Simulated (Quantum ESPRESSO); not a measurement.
# SiC (F-43m): cell and dielectric tensors by ph.x

Aim: the relaxed cell of SiC (F-43m) and its electronic and static dielectric tensors, which screen a charged defect from its periodic copies.

Calculated with Quantum ESPRESSO 7.5; Quantum ESPRESSO plane-wave DFT, PBEsol, GBRV 1.5 PBEsol potentials.

The experiments to compare with:

For SiC, 3C (beta, cubic zinc blende) (literature average; scatter up to 0.2), “Infrared properties of SiC particles” (1999, arxiv:astro-ph/9903031) quotes earlier work: ε∞ (high-frequency dielectric constant) 6.49 [average of published experimental values; polytype label garbled in the row, 3C inferred …].

Most raw output is cut from this account.

### 1. Starting point

It takes space group F-43m (No. 216, cubic). The conventional cell has a = 4.357 Å, b = 4.357 Å, c = 4.357 Å, α = 90.00°, β = 90.00°, γ = 90.00°. Si has 4 C at 1.89 Å nearest. Nearest to C lie 4 Si at 1.89 Å. Farther neighbours are not listed.

### 2. Relaxing cell and atoms

Linear response needs a structure at rest, so cell and atoms are relaxed first, and a last SCF run takes the basis of the final cell.

Input file pw.in:

```
&CONTROL
  calculation = 'vc-relax'
  prefix = 'pwscf'
  outdir = './tmp'
  pseudo_dir = './pseudo'
  tprnfor = .true.
  tstress = .true.
  disk_io = 'low'
  nstep = 70
  forc_conv_thr = 0.00019
  etot_conv_thr = 0.0001
/
&SYSTEM
  ibrav = 0
  nat = 2
  ntyp = 2
  ecutwfc = 40
  ecutrho = 324
  nbnd = 8
  occupations = 'fixed'
/
&ELECTRONS
  conv_thr = 2d-09
  electron_maxstep = 100
  mixing_beta = 0.5
/
&IONS
  ion_dynamics = 'bfgs'
/
&CELL
  press_conv_thr = 0.3
/
ATOMIC_SPECIES
Si    28.0850 si_pbesol_v1.uspp.F.UPF
C     12.0110 c_pbesol_v1.2.uspp.F.UPF
CELL_PARAMETERS angstrom
   0.0000000000    2.1784266000    2.1784266000
   2.1784266000    0.0000000000    2.1784266000
   2.1784266000    2.1784266000    0.0000000000
ATOMIC_POSITIONS crystal
Si     0.0000000000    0.0000000000    0.0000000000
C      0.2500000000    0.2500000000    0.2500000000
K_POINTS automatic
10 10 10 0 0 0
```

Command:

```bash
OMP_NUM_THREADS=1 mpirun -n 4 pw.x -nk 4 -in pw.in > pw.out
```

Elapsed: 4.8 s, on 4 MPI ranks of Arm Neoverse V1, shared host; peak memory 0.25 GiB.

The volume goes from 20.68 to 20.66 Å³, a change of -0.1 %.

### 3. Response to a field and to displacements

After an SCF run on the relaxed cell, ph.x solves the response to a uniform field (electronic tensor, Born charges) and to each displacement at the zone centre; dynmat.x imposes the sum rule and adds the polar modes' share, which gives the static tensor.

Input file pw.in:

```
&CONTROL
  calculation = 'scf'
  prefix = 'pwscf'
  outdir = './tmp'
  pseudo_dir = './pseudo'
  tprnfor = .true.
  disk_io = 'low'
/
&SYSTEM
  ibrav = 0
  nat = 2
  ntyp = 2
  ecutwfc = 40
  ecutrho = 324
  nbnd = 8
  occupations = 'fixed'
/
&ELECTRONS
  conv_thr = 2d-09
  electron_maxstep = 100
  mixing_beta = 0.5
/
ATOMIC_SPECIES
Si    28.0850 si_pbesol_v1.uspp.F.UPF
C     12.0110 c_pbesol_v1.2.uspp.F.UPF
CELL_PARAMETERS angstrom
   0.0000000000    2.1779992399    2.1779992399
   2.1779992399    0.0000000000    2.1779992399
   2.1779992399    2.1779992399    0.0000000000
ATOMIC_POSITIONS crystal
Si     0.0000000000    0.0000000000    0.0000000000
C      0.2500000000    0.2500000000    0.2500000000
K_POINTS automatic
10 10 10 0 0 0
```

Input file ph.in:

```
dielectric tensors
&INPUTPH
  prefix = 'pwscf'
  outdir = './tmp'
  tr2_ph = 1d-15
  epsil = .true.
  trans = .true.
  fildyn = 'dyn'
  alpha_mix(1) = 0.5
/
0.0 0.0 0.0
```

Input file dynmat.in:

```
&INPUT
  fildyn = 'dyn'
  asr = 'crystal'
  lperm = .true.
/
```

Command:

```bash
OMP_NUM_THREADS=1 mpirun -n 4 pw.x -nk 4 -in pw.in > pw.out
OMP_NUM_THREADS=1 mpirun -n 4 ph.x -nk 4 -in ph.in > ph.out
OMP_NUM_THREADS=1 dynmat.x -in dynmat.in > dynmat.out
```

Wall time 21 s (4 MPI ranks); peak memory 0.31 GiB; 82 s of CPU time.

dynmat.x ends with

```
# mode   [cm-1]    [THz]      IR
    1     -0.00   -0.0000    0.0000
    2     -0.00   -0.0000    0.0000
    3      0.00    0.0000    0.0000
    4    789.15   23.6582   20.3245
    5    789.15   23.6582   20.3245
    6    789.15   23.6582   20.3245

Electronic dielectric permittivity tensor (relative, adimensional)
         7.082591    0.000000    0.000000
         0.000000    7.082591   -0.000000
         0.000000   -0.000000    7.082591

 ... with zone-center polar mode contributions
        10.451178   -0.000000   -0.000000
        -0.000000   10.451178    0.000000
        -0.000000    0.000000   10.451178
```

Electronic dielectric tensor:

```
7.08 0.00 0.00
0.00 7.08 0.00
0.00 0.00 7.08
```

Static dielectric tensor:

```
10.45  0.00  0.00
 0.00 10.45  0.00
 0.00  0.00 10.45
```

Optical modes at the zone centre without the long-range field (cm⁻¹): 789, 789, 789.

### 4. Summary of results

```
electronic dielectric constant, mean              : 7.08
static dielectric constant, mean                  : 10.45
lowest optical mode                               : 789 cm⁻¹
highest optical mode without the long-range field : 789 cm⁻¹
```

What this shows: The electrons alone screen by 7.08 on average and the ions raise this to 10.45, so the ions give 32 % of the static constant. All optical modes are real, so the cell is stable against zone-centre distortions; other wavevectors weren't tested. Before the sum rule the lowest modes stood at -13 cm⁻¹, a measure of the numerical error of soft modes. A semilocal functional tends to give too large an electronic constant, the mesh wasn't converged for it, and all is harmonic and at 0 K.

Computed beside measured:

| quantity | measured | PBEsol GBRV, Quantum ESPRESSO |
| --- | --- | --- |
| ε∞ (mean of the tensor) | 6.49 | 7.08 (+9.1 %) |

Measured values from arxiv:astro-ph/9903031 (1999).

Verdict: The ε∞ is off by +9.1 %: fair agreement. The grades are ours: good and fair within 7 and 18 % for the ε∞.

[Logs are printed without paths, hosts, clocks, repeated set-up lines and the standing remarks that a program may print on its own settings, such as how far it seeks lower states.]

[Hosts, paths, dates, database ids (printed as entryN), source tags and the programs' standing remarks are cut or masked in the printed files.]
